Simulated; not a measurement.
# EuCuSeO: parallel and opposed starts

Aim: find out whether EuCuSeO carries moments, and which collinear order costs least.

Calculated with an electronic-structure code; LDA with U = 4.8 eV on Cu d and U = 4.8 eV on Eu f; plane-wave spin-polarised DFT, collinear, default PAW files, self-consistent single point.

## (1) The structure

It takes space group P4/nmm (No. 129, tetragonal). The conventional cell has a = 4.022 Å, b = 4.022 Å, c = 8.993 Å, α = 90.00°, β = 90.00°, γ = 90.00°. Eu has 4 O at 2.30 Å nearest. Nearest to Cu lie 4 Se at 2.49 Å. Nearest to Se lie 4 Cu at 2.49 Å. Nearest to O lie 4 Eu at 2.30 Å. Farther neighbours and most contacts between anions are not listed.

Structure file:

```cif
data_structure
_symmetry_space_group_name_H-M 'P4/nmm:1'
_symmetry_Int_Tables_number 129
_cell_length_a 4.0222
_cell_length_b 4.0222
_cell_length_c 8.9927
_cell_angle_alpha 90.000
_cell_angle_beta 90.000
_cell_angle_gamma 90.000
_cell_volume 145.48
loop_
_atom_site_label
_atom_site_type_symbol
_atom_site_symmetry_multiplicity
_atom_site_Wyckoff_symbol
_atom_site_fract_x
_atom_site_fract_y
_atom_site_fract_z
_atom_site_occupancy
Eu1 Eu 2 c 0.50000 0.00000 0.62499 1
Cu1 Cu 2 a 0.00000 0.00000 0.00000 1
Se1 Se 2 c 0.50000 0.00000 0.16402 1
O1 O 2 b 0.00000 0.00000 0.50000 1
```

## (2) Start 1: ferro ++++

A self-consistent run from these starting moments shows which magnetic state they lead to.

All moments start parallel, the simplest order.

Input file input.yaml:

```yaml
crystal:
  lattice:
    - [4.022163, 0.0, 0.0]
    - [0.0, 4.022163, 0.0]
    - [0.0, 0.0, 8.99274]
  atoms:
    - { symbol: Eu, position: [0.5, 0.0, 0.624988], spin: 7.0 }
    - { symbol: Eu, position: [0.0, 0.5, 0.375012], spin: 7.0 }
    - { symbol: Cu, position: [0.0, 0.0, 0.0], spin: 1.0 }
    - { symbol: Cu, position: [0.5, 0.5, 0.0], spin: 1.0 }
    - { symbol: Se, position: [0.5, 0.0, 0.164019] }
    - { symbol: Se, position: [0.0, 0.5, 0.835981] }
    - { symbol: O, position: [0.0, 0.0, 0.5] }
    - { symbol: O, position: [0.5, 0.5, 0.5] }
magnetization:
  spin_polarized: true
kpoints:
  mp_grid: { grid: [8, 8, 4] }
hamiltonian:
  xc: lda
  hubbard:
    sites:
      - { species: Cu, l: d, u_eff: 4.8 }
      - { species: Eu, l: f, u_eff: 4.8 }
scf:
  occupations: { method: fermi_dirac, width: 0.02 }
checkpoint:
  write: ground.run
  compress: false
  write_wavefunctions: false
  write_every: 100000
```

Launch:

```sh
> dft run input.yaml --threads 4 --pin off --max-ram 8192MiB --backend cpu --events-out ev --progress --plain --runs-dir out
```

Numbers of over 12 decimals in the logs are rounded to 6 here.

The log of the run:

```text
Eu: projections on atomic orbitals take those of the free atom [Kr 4d10] 4f7 5s2 5p6 5d0 6s2, of charge +0.00 (hamiltonian.pseudopotentials.projection_atoms); the dataset's partial waves leave at most 1.0e-3 of an orbital's norm unspanned inside its sphere
Cu: projections on atomic orbitals take those of the free atom [Ne] 3s2 3p6 3d10 4s1, of charge +0.00 (hamiltonian.pseudopotentials.projection_atoms); the dataset's partial waves leave at most 2.0e-6 of an orbital's norm unspanned inside its sphere
Se: projections on atomic orbitals take those of the free atom [Ar] 3d10 4s2 4p4, of charge +0.00 (hamiltonian.pseudopotentials.projection_atoms); the dataset's partial waves leave at most 2.3e-6 of an orbital's norm unspanned inside its sphere
O: projections on atomic orbitals take those of the free atom [He] 2s2 2p4, of charge +0.00 (hamiltonian.pseudopotentials.projection_atoms); the dataset's partial waves leave at most 1.9e-8 of an orbital's norm unspanned inside its sphere
Engine: dft, aarch64-unknown-linux-gnu
Pseudopotentials: kind: paw
Pseudopotential: Eu, paw, valence charge 17, recommended cutoff 420 eV (normal), Eu.paw
Pseudopotential: Cu, paw, valence charge 19, recommended cutoff 420 eV (normal), Cu.paw
Pseudopotential: Se, paw, valence charge 16, recommended cutoff 420 eV (normal), Se.paw
Pseudopotential: O, paw, valence charge 6, recommended cutoff 420 eV (normal), O.paw
Functional definition: SPW92
  exchange = slater_x
  correlation = pw_c
Crystal: 8 atoms, lattice volume = 145.483 Å³
Basis set: ecut = 420 eV, 2855 PW (Γ)
Bands: 80, of which v1, the nominal top of the filled ones, is band 58 counted from 1 (57 counted from 0)
Symmetry: 16 space group operations
Space group: P4/nmm (ITA 129), of the structure as read, at distance tolerance 5.3e-5 Å
Magnetic group: BNS 129.411 (UNI 1071), of the structure as read, at distance tolerance 5.3e-5 Å
k-points: 45 of 256
Non-local potential: Eu, projectors of the file, l = 0: 3, l = 1: 2, l = 2: 2, l = 3: 3
Non-local potential: Cu, projectors of the file, l = 0: 3, l = 1: 2, l = 2: 3, l = 3: 1
Non-local potential: Se, projectors of the file, l = 0: 2, l = 1: 2, l = 2: 3, l = 3: 1
Non-local potential: O, projectors of the file, l = 0: 2, l = 1: 2, l = 2: 1
PAW form: soft (Blöchl's): semilocal exchange-correlation on the pseudo side does not see the compensation charge
PAW frozen core: Eu, regenerated for the run's functional, and the local potential with it (the file was generated under x = pbe(κ = 0.804, μ = 0.219515), c = pbe(β = 0.066725))
PAW frozen core: Cu, regenerated for the run's functional, and the local potential with it (the file was generated under x = pbe(κ = 0.804, μ = 0.219515), c = pbe(β = 0.066725))
PAW frozen core: Se, regenerated for the run's functional, and the local potential with it (the file was generated under x = pbe(κ = 0.804, μ = 0.219515), c = pbe(β = 0.066725))
PAW frozen core: O, regenerated for the run's functional, and the local potential with it (the file was generated under x = pbe(κ = 0.804, μ = 0.219515), c = pbe(β = 0.066725))
PAW one-centre angular grid: Eu, 590 points (default); XC on 64 Gauss nodes
PAW one-centre angular grid: Cu, 590 points (default); XC on 64 Gauss nodes
PAW one-centre angular grid: Se, 590 points (default); XC on 64 Gauss nodes
PAW one-centre angular grid: O, 110 points (default); XC on 64 Gauss nodes
Initial density: superposition of atomic densities (chi_scale 0.1, normalization cell, long waves kept whole (reshape's long-wave potential 4.06 eV rms))
Starting moments: Σ|m| = 16 μB on 4 of 8 sites
Initial wavefunctions: pseudopotential atomic-orbital guess
Functional: x = slater, c = lda
SCF iter   1: F=—  HF=-42146.819430 eV  |F-HF|=—  |Δ(HF+E_count)|=         —  Δρ=2.28e-1 (↑1.13e-1 ↓2.28e-1)  dr2=4.43e2  dr2_m=2.42e1  M=11.824 μB ∫|m|=11.831 μB  β_m=0.30  ethr=3.10e-3  ⟨swp⟩=7.9  Hψ=30269  notcnv=0  defer=21
preconditioner: auto → Kerker (q_TF=auto, 2.627 Å⁻¹)  [metal: Δε(μ)=0.006 eV  Ē_g=13.862 eV  σ=0.020 eV  W_gap=0.08  n_scr=54 (ndim 8)  ℏωp=26.8 eV  f_vac=0.000  D(μ)=14.84/eV (n_scr^D=192)]
spin=Collinear: Kerker preconditioning applied to the charge; magnetization (m = ρ↑ − ρ↓) channel mixes plain (no charge-response kernel on spin).
SCF iter   2: F=—  HF=-42136.371199 eV  |F-HF|=—  |Δ(HF+E_count)|=    1.04e1  Δρ=2.35e-1 (↑2.35e-1 ↓1.41e-1)  dr2=5.91e1  dr2_m=4.54e1  M=13.922 μB ∫|m|=14.272 μB  β_m=0.30  ethr=3.10e-3  ⟨swp⟩=4.4  Hψ=17511  notcnv=0  defer=821
SCF iter   3: F=—  HF=-42133.811886 eV  |F-HF|=—  |Δ(HF+E_count)|=    2.56e0  Δρ=1.10e-1 (↑5.64e-2 ↓1.10e-1)  dr2=7.14e1  dr2_m=5.65e0  M=11.414 μB ∫|m|=12.171 μB  β_m=0.30  ethr=3.10e-3  ⟨swp⟩=4.4  Hψ=14849  notcnv=0  defer=994
SCF iter   4: F=—  HF=-42130.527152 eV  |F-HF|=—  |Δ(HF+E_count)|=    3.28e0  Δρ=9.62e-2 (↑9.62e-2 ↓7.99e-2)  dr2=2.86e1  dr2_m=9.82e0  M=12.022 μB ∫|m|=13.936 μB  β_m=0.30  ethr=3.10e-3  ⟨swp⟩=4.2  Hψ=13344  notcnv=0  defer=879
SCF iter   5: F=—  HF=-42127.105763 eV  |F-HF|=—  |Δ(HF+E_count)|=    3.42e0  Δρ=6.32e-2 (↑6.32e-2 ↓5.75e-2)  dr2=1.30e1  dr2_m=4.08e0  M=12.000 μB ∫|m|=13.879 μB  β_m=0.30  ethr=3.10e-3  ⟨swp⟩=5.3  Hψ=15796  notcnv=0  defer=894
SCF iter   6: F=—  HF=-42125.666046 eV  |F-HF|=—  |Δ(HF+E_count)|=    1.44e0  Δρ=6.35e-2 (↑6.35e-2 ↓4.18e-2)  dr2=2.04e0  dr2_m=3.34e0  M=12.689 μB ∫|m|=14.036 μB  β_m=0.30  ethr=3.10e-3  ⟨swp⟩=4.6  Hψ=12582  notcnv=0  defer=910
SCF iter   7: F=—  HF=-42125.711824 eV  |F-HF|=—  |Δ(HF+E_count)|=   4.58e-2  Δρ=7.43e-2 (↑7.43e-2 ↓3.57e-2)  dr2=1.02e1  dr2_m=3.59e0  M=13.828 μB ∫|m|=14.365 μB  β_m=0.30  ethr=1.76e-3  ⟨swp⟩=6.7  Hψ=16779  notcnv=0  defer=900
SCF iter   8: F=—  HF=-42125.706060 eV  |F-HF|=—  |Δ(HF+E_count)|=   5.76e-3  Δρ=2.56e-2 (↑1.87e-2 ↓2.56e-2)  dr2=5.63e0  dr2_m=2.31e-1  M=12.003 μB ∫|m|=13.565 μB  β_m=0.30  ethr=1.76e-3  ⟨swp⟩=5.7  Hψ=14718  notcnv=0  defer=914
SCF iter   9: F=—  HF=-42125.471814 eV  |F-HF|=—  |Δ(HF+E_count)|=   2.34e-1  Δρ=1.96e-2 (↑1.01e-2 ↓1.96e-2)  dr2=1.99e0  dr2_m=1.59e-1  M=12.248 μB ∫|m|=13.523 μB  β_m=0.30  ethr=1.76e-3  ⟨swp⟩=3.7  Hψ=10178  notcnv=0  defer=874
Mixer restart at iter 9: flushing history
spin-set hold released at iteration 9 (site moments contracting): the magnetisation degrees of freedom join the quasi-Newton model from the next iteration; the mixer history was flushed
[...]
SCF 1 converged in 27 iterations: F = -42125.843754 eV  dr2 = 1.55e-8
  greatest PAW one-centre occupation: 1.000 electrons in one spin orbital (limit 2), on the Eu atom at site 1 (counted from 0), in its partial waves of l = 0
Symmetry: 8 space group operations
k-points: 45 of 256 (time reversal used)
Initial density: read from a saved state, or passed on in memory by an earlier SCF of this step, an earlier step, the calling program or the single point that the run made first
Starting moments: Σ|m| = 16 μB on 4 of 8 sites; this step starts from the density that it was given
Initial wavefunctions: those read from a saved state, or passed on in memory by an earlier step or the calling program
[...]
preconditioner: auto → Kerker (q_TF=auto, 2.627 Å⁻¹)  [metal: Δε(μ)=0.009 eV  Ē_g=12.196 eV  σ=0.020 eV  W_gap=0.11  n_scr=54 (ndim 8)  ℏωp=26.8 eV  f_vac=0.018  D(μ)=7.95/eV (n_scr^D=68)]
spin=Collinear: Kerker preconditioning applied to the charge; magnetization (m = ρ↑ − ρ↓) channel mixes plain (no charge-response kernel on spin).
[...]
SCF iter   4: F=—  HF=-42125.843754 eV  |F-HF|=—  |Δ(HF+E_count)|=   4.83e-6  Δρ=8.07e-5 (↑8.07e-5 ↓2.82e-6)  dr2=1.33e-5  dr2_m=2.14e-6  M=12.362 μB ∫|m|=13.144 μB  ethr=5.39e-7  ⟨swp⟩=1.0  Hψ=14760  notcnv=0
SCF iter   5: F=—  HF=-42125.843754 eV  |F-HF|=—  |Δ(HF+E_count)|=   2.33e-7  Δρ=4.94e-6 (↑4.94e-6 ↓3.93e-7)  dr2=4.61e-8  dr2_m=8.19e-9  M=12.363 μB ∫|m|=13.144 μB  ethr=8.62e-11  ⟨swp⟩=1.0  Hψ=14760  notcnv=0
SCF iter   6: F=-42125.843754 eV  HF=-42125.843754 eV  |F-HF|=7.64e-10  |Δ(HF+E_count)|=  9.17e-10  Δρ=6.57e-7 (↑6.57e-7 ↓7.32e-8)  dr2=9.63e-10  dr2_m=1.50e-10  M=12.363 μB ∫|m|=13.144 μB  ethr=7.64e-11  ⟨swp⟩=1.0  Hψ=14760  notcnv=0
an SCF along what the orbitals of the run's state read of its open shells (or to have them read: on a GPU, or by another smearing), with 8 of the crystal's symmetry operations given up, reached no lower state that the run goes on to. This is no proof of a minimum
iter 1 solved again at ethr=1.33e-11 eV; its pass at ethr=8.62e-7 eV (dr2=1.54e-8 eV) is discarded
SCF iter   1: F=—  HF=-42125.843754 eV  |F-HF|=—  |Δ(HF+E_count)|=         —  Δρ=1.48e-6 (↑1.48e-6 ↓7.89e-7)  dr2=1.54e-8  dr2_m=5.63e-10  M=12.363 μB ∫|m|=13.144 μB  ethr=1.33e-11  ⟨swp⟩=1.0  Hψ=29555  notcnv=0
spin=Collinear: Kerker preconditioning applied to the charge; magnetization (m = ρ↑ − ρ↓) channel mixes plain (no charge-response kernel on spin).
SCF iter   2: F=—  HF=-42125.843636 eV  |F-HF|=—  |Δ(HF+E_count)|=   1.18e-4  Δρ=7.52e-5 (↑7.52e-5 ↓5.14e-5)  dr2=4.66e-5  dr2_m=6.39e-7  M=12.362 μB ∫|m|=13.143 μB  ethr=8.62e-7  ⟨swp⟩=1.6  Hψ=19984  notcnv=0
SCF iter   3: F=—  HF=-42125.843755 eV  |F-HF|=—  |Δ(HF+E_count)|=   1.19e-4  Δρ=6.31e-5 (↑6.31e-5 ↓1.37e-5)  dr2=1.22e-5  dr2_m=1.24e-6  M=12.364 μB ∫|m|=13.145 μB  ethr=5.07e-8  ⟨swp⟩=1.0  Hψ=14791  notcnv=0
SCF iter   4: F=—  HF=-42125.843754 eV  |F-HF|=—  |Δ(HF+E_count)|=   4.42e-7  Δρ=1.25e-5 (↑1.25e-5 ↓2.31e-6)  dr2=3.71e-7  dr2_m=5.05e-8  M=12.363 μB ∫|m|=13.144 μB  ethr=1.63e-8  ⟨swp⟩=1.0  Hψ=14760  notcnv=0
SCF iter   5: F=—  HF=-42125.843754 eV  |F-HF|=—  |Δ(HF+E_count)|=   1.22e-8  Δρ=3.49e-6 (↑3.49e-6 ↓6.60e-7)  dr2=3.39e-8  dr2_m=3.90e-9  M=12.363 μB ∫|m|=13.144 μB  ethr=8.62e-11  ⟨swp⟩=1.1  Hψ=14774  notcnv=0
SCF iter   6: F=-42125.843754 eV  HF=-42125.843754 eV  |F-HF|=9.29e-9  |Δ(HF+E_count)|=  7.93e-10  Δρ=1.95e-6 (↑1.95e-6 ↓3.40e-7)  dr2=1.05e-8  dr2_m=1.22e-9  M=12.363 μB ∫|m|=13.144 μB  ethr=4.70e-11  ⟨swp⟩=1.0  Hψ=14760  notcnv=0
an SCF along what the orbitals of the run's state read of its open shells (or to have them read: on a GPU, or by another smearing), with 8 of the crystal's symmetry operations given up, reached no lower state that the run goes on to. This is no proof of a minimum
SCF converged after 27 iterations
Magnetization: 12.3627 μB (64.1813 up, 51.8187 down)
Absolute magnetization: 13.1384 μB (∫|ρ↑−ρ↓|, with the PAW one-centre terms)
Spin contamination: 0.2586 ħ² per cell (⟨S²⟩ above its minimum at these occupations)
Per-site moments (μB) at R_I (Å): [(6.113327, 0.950344), (6.113327, 0.950344), (-0.026787, 1.028773), (-0.026787, 1.028773), (-0.048172, 1.028773), (-0.048172, 1.028773), (-0.094212, 0.950344), (-0.094212, 0.950344)]
Free energy (F): -42125.843754 eV
Harris-Foulkes:  -42125.843754 eV  (|F-HF|=1.63e-8)
Internal energy: -42125.833312 eV  (E = F + TS)
E sigma→0 (E₀):  -42125.838533 eV
Entropy (-TS):   -0.010443 eV (-1.305 meV/atom)
Fermi energy:    10.567860 eV
--- Per-component energies (eV) ---
  E_band       = -1637.156718
  E_kinetic    = 1916.486981
  E_local      = -20585.273712  (includes V_loc(G=0)·N_el)
  E_nonlocal   = 637.627916
  E_hartree    = 9252.570551
  E_xc         = -893.072627
  E_vxc        = -1033.883173  (∫ρ·V_xc dr)
  E_hubbard    = 2.106516  (on-site DFT+U / exact-exchange correction)
  E_vhub       = -73.735156  (the Hubbard potential's part of the band-sum identity)
  E_paw        = -19503.839614  (= ΣΔE_a)
  E_vpaw       = -1003.518909  (= ΣTr[D̂ρ^β])
  E_aug_tail   = 0.004026  (compensation charges beyond the density's cutoff)
  E_ewald      = -12960.241013
  E_core_change = 7.797665  (= ΣΔE_core)
  E_smearing   = -0.010443  (= −TS)
  E_closure    = -0.000000  (closes the sum)
  Σ components = -42125.843754   (vs F -42125.843754, Δ=0.00e0)
Occupation matrices written to <dir>
```

Run time: 5.1 min. Hardware: 4 threads of Arm Neoverse V2, shared host; peak memory 3.6 GiB; 20 min of CPU time.

Site moment by atom:

| atom | site moment (μB) |
| --- | --- |
| Eu1 | 6.11 |
| Eu2 | 6.11 |
| Cu3 | -0.03 |
| Cu4 | -0.03 |
| Se5 | -0.05 |
| Se6 | -0.05 |
| O7 | -0.09 |
| O8 | -0.09 |

The run ends ferromagnetic, with moments up to 6.11 μB; some typed moments fell under 0.15 μB.

[end of part 1 of 2]

[Logs and program files are shortened in this print: banners, set-up blocks, solver, clock and traceback lines can be left out without a mark of their own.]

[Logs are printed without paths, hosts, clocks, repeated set-up lines and the standing remarks that a program may print on its own settings, such as how far it seeks lower states.]

[Hosts, paths, dates, database ids (printed as entryN), source tags and the programs' standing remarks are cut or masked in the printed files.]

[Where a cell is said to come from a database of computed structures, the database is the Materials Project.]
